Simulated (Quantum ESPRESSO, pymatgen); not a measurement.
# PbO2 (Plattnerite): relaxed cells against the measured structure, part 2 of 2

The experiment: a structure determination of PbO2 (Plattnerite) (doi:10.1107/S0567740880008813, 1980; from the Crystallography Open Database) gives coordinates of symmetry P4_2/mnm and, in the standard setting, a = 4.9578 Å, c = 3.3878 Å; the temperature isn't stated. Of 2 other database entries left by a screen for date, conditions and known doubts (one for each paper, copies merged, outliers from papers on other subjects dropped), 2 agree within 0.3 % on the edges; their volumes differ by -0.1 to 0.0 %. The database also has entries of this formula in Pnma, Fm-3m and Pbcn, which weren't examined. The calculations give a static lattice, without the thermal and zero-point expansion that the measured cell holds, so a cell somewhat smaller than measured can be the better one. How near does each level of theory come, and at what cost?

Plane-wave DFT relaxations.

So far, conv a (Å): step 2 (PBE, the base run (Quantum ESPRESSO, GBRV 1.5 ultrasoft)) 5.07; step 3 (PBEsol) 4.99; step 4 (LDA) 4.93; step 5 (vdW-DF-cx) 5.00.

## Step 6: rVV10

Level of this step: DFT, rVV10, plane waves, GBRV 1.5 ultrasoft potentials, scalar-relativistic, no spin, cell and ions relaxed at zero pressure, no thermal or zero-point expansion (Quantum ESPRESSO).

rVV10 joins a stiff exchange to a nonlocal correlation term; it runs on the PBE potentials.

File pw.in:

```
&control
  calculation = 'vc-relax'
  pseudo_dir = './'
  outdir = './tmp'
  disk_io = 'none'
  tstress = .true.
  tprnfor = .true.
  forc_conv_thr = 3.89e-04
  etot_conv_thr = 1.0e-4
  nstep = 60
/
&system
  ibrav = 0
  nat = 6
  ntyp = 2
  ecutwfc = 40
  ecutrho = 240
  occupations = 'smearing'
  smearing = 'fd'
  degauss = 0.00367
  input_dft = 'rvv10'
/
&electrons
  conv_thr = 3.0e-08
  mixing_beta = 0.4
  electron_maxstep = 120
/
&ions
/
&cell
  press_conv_thr = 0.15
/
ATOMIC_SPECIES
  Pb 207.200 pb_pbe_v1.uspp.F.UPF
  O 15.999 o_pbe_v1.2.uspp.F.UPF
CELL_PARAMETERS angstrom
  4.95770000 0.00000000 0.00000000
  0.00000000 4.95770000 0.00000000
  0.00000000 0.00000000 3.38790000
ATOMIC_POSITIONS crystal
  Pb 0.00000000 0.00000000 0.00000000
  Pb 0.50000000 0.50000000 0.50000000
  O 0.30720000 0.30720000 0.00000000
  O 0.19280000 0.80720000 0.50000000
  O 0.69280000 0.69280000 0.00000000
  O 0.80720000 0.19280000 0.50000000
K_POINTS automatic
  6 6 8 0 0 0
```

Command:

```
> OMP_NUM_THREADS=1 mpirun -n 4 pw.x -nk 4 -in pw.in > pw.x.log
```

What it wrote:

```text
[banner, memory and clock lines left out]
Program PWSCF v.7.5 starts

          URL

     IMPORTANT: XC functional enforced from input :
     Exchange-correlation= RVV10
                           (   1   4  13   4  26   0   0)
     Any further DFT definition will be discarded
     Please, verify this is what you really want

     Message from routine setup:
     using ibrav=0 with symmetry is DISCOURAGED, use correct ibrav instead

     G-vector sticks info
[...]
Computing stress (Cartesian axis) and pressure

     negative rho (up, down):  3.317E-02 0.000E+00
          total   stress  (Ry/bohr**3)                   (kbar)     P=        1.21
[...]
0.00000000   0.00000772   0.00000000            0.00        1.14        0.00
   0.00000000   0.00000000   0.00000920            0.00        0.00        1.35

     Message from routine punch:
     Nothing written, as per user request (disk_io='none')

     [... timings left out ...]
[key lines of the parts left out:]
!    total energy              =    -457.86369974 Ry
the Fermi energy is     7.4349 ev
convergence has been achieved in  12 iterations
```

Wall time 2.5 min (4 MPI ranks of Arm Neoverse V1, shared host); peak memory 0.52 GiB.

Conventional cell: a = 5.0599 Å (+2.06 %), c = 3.4857 Å (+2.89 %); volume 14.874 Å³ an atom.

rVV10: volume error +7.2 %, against +6.3 % for PBE; the edges move by 1.39 % at most.

## Step 7: PBE-D3(BJ)

A dispersion term is added to PBE, to see how much it pulls the cell in.

Changes to pw.in since step 6:

```diff
@@ -20,3 +20,5 @@
   degauss = 0.00367
-  input_dft = 'rvv10'
+  vdw_corr = 'dft-d3'
+  dftd3_version = 4
+  dftd3_threebody = .false.
 /
```

What it wrote:

```text
[banner, memory and clock lines left out]
Program PWSCF v.7.5 starts

          URL

     Message from routine setup:
     using ibrav=0 with symmetry is DISCOURAGED, use correct ibrav instead

     G-vector sticks info

     bravais-lattice index     =            0
     lattice parameter (alat)  =       9.3687  a.u.
     unit-cell volume          =     561.9371 (a.u.)^3
     number of atoms/cell      =            6
[...]
Computing stress (Cartesian axis) and pressure

     negative rho (up, down):  3.404E-02 0.000E+00
          total   stress  (Ry/bohr**3)                   (kbar)     P=        0.61
[...]
0.00000000   0.00000434   0.00000000            0.00        0.64        0.00
   0.00000000   0.00000000   0.00000381            0.00        0.00        0.56

     Message from routine punch:
     Nothing written, as per user request (disk_io='none')

     [... timings left out ...]
[key lines of the parts left out:]
!    total energy              =    -457.37761112 Ry
the Fermi energy is     7.9063 ev
convergence has been achieved in  12 iterations
```

Run time: 2.8 min. Hardware: 4 MPI ranks; peak memory 0.47 GiB; 11 min of CPU time.

Conventional cell: a = 5.0252 Å (+1.36 %), c = 3.4341 Å (+1.37 %); volume 14.453 Å³ an atom.

PBE-D3(BJ): volume error +4.1 %, against +6.3 % for PBE; the edges move by 0.96 % at most.

## Step 8: Side by side

```
       run  Δa (%)  Δc (%)     c/a  ΔV (%)  largest atom shift from the start (Å)  wall time
       PBE   +2.34   +1.48  0.6776    +6.3                                  0.005      3 min
    PBEsol   +0.72   +0.50  0.6818    +2.0                                  0.003    2.4 min
       LDA   -0.47   -0.05  0.6862    -1.0                                  0.001    2.1 min
 vdW-DF-cx   +0.82   +1.13  0.6854    +2.8                                  0.001    2.4 min
     rVV10   +2.06   +2.89  0.6889    +7.2                                  0.001    2.5 min
PBE-D3(BJ)   +1.36   +1.37  0.6834    +4.1                                  0.002    2.8 min
```

The measured c/a is 0.6833. Shifts are changes of fractional coordinates times the final cell. Quantum ESPRESSO times are on 4 MPI ranks of Arm Neoverse V1, shared host.

## Step 9: What came out

```yaml
measured_volume: 13.879 Å³ an atom
range_over_the_levels_shown_base_settings: -1.0 to +7.2 %
a_lda: 4.9345 Å (measured 4.9578 Å)
c_lda: 3.3861 Å (measured 3.3878 Å)
```

**Reading.** Among the levels shown here at base settings, nearest the measured volume is LDA (-1.0 %) and furthest rVV10 (+7.2 %). Thermal and zero-point motion add to the measured volume, from a few tenths of a percent in stiff or open networks to a few percent in soft salts, soft metals and crystals of the lightest elements, and a static lattice lacks it, so the fair target lies somewhat below the measured value, by an amount that wasn't calculated. The order among levels that lie close together is therefore not settled, and convergence was looked at for the base level at most. LDA and PBE bracket the measured volume, as they mostly do. Dispersion changes the volume by -2.2 points in PBE-D3(BJ). No run shown here has spin-orbit coupling, which can matter for elements this heavy. Among the Quantum ESPRESSO levels shown, wall times run from 2.1 min (LDA) to 3 min (PBE); they depend on the number of relaxation steps and on a shared host as well as on the functional. The series held 9 more runs that this account leaves out, of which 2 used unsound settings on purpose. A further level at base settings is among them, so «nearest», «furthest» and the ranges hold for the levels shown alone.

[Logs are printed without paths, hosts, clocks, repeated set-up lines and the standing remarks that a program may print on its own settings, such as how far it seeks lower states.]

[Hosts, paths, dates, database ids (printed as entryN), source tags and the programs' standing remarks are cut or masked in the printed files.]

[Quantum ESPRESSO's closing line is left out.]
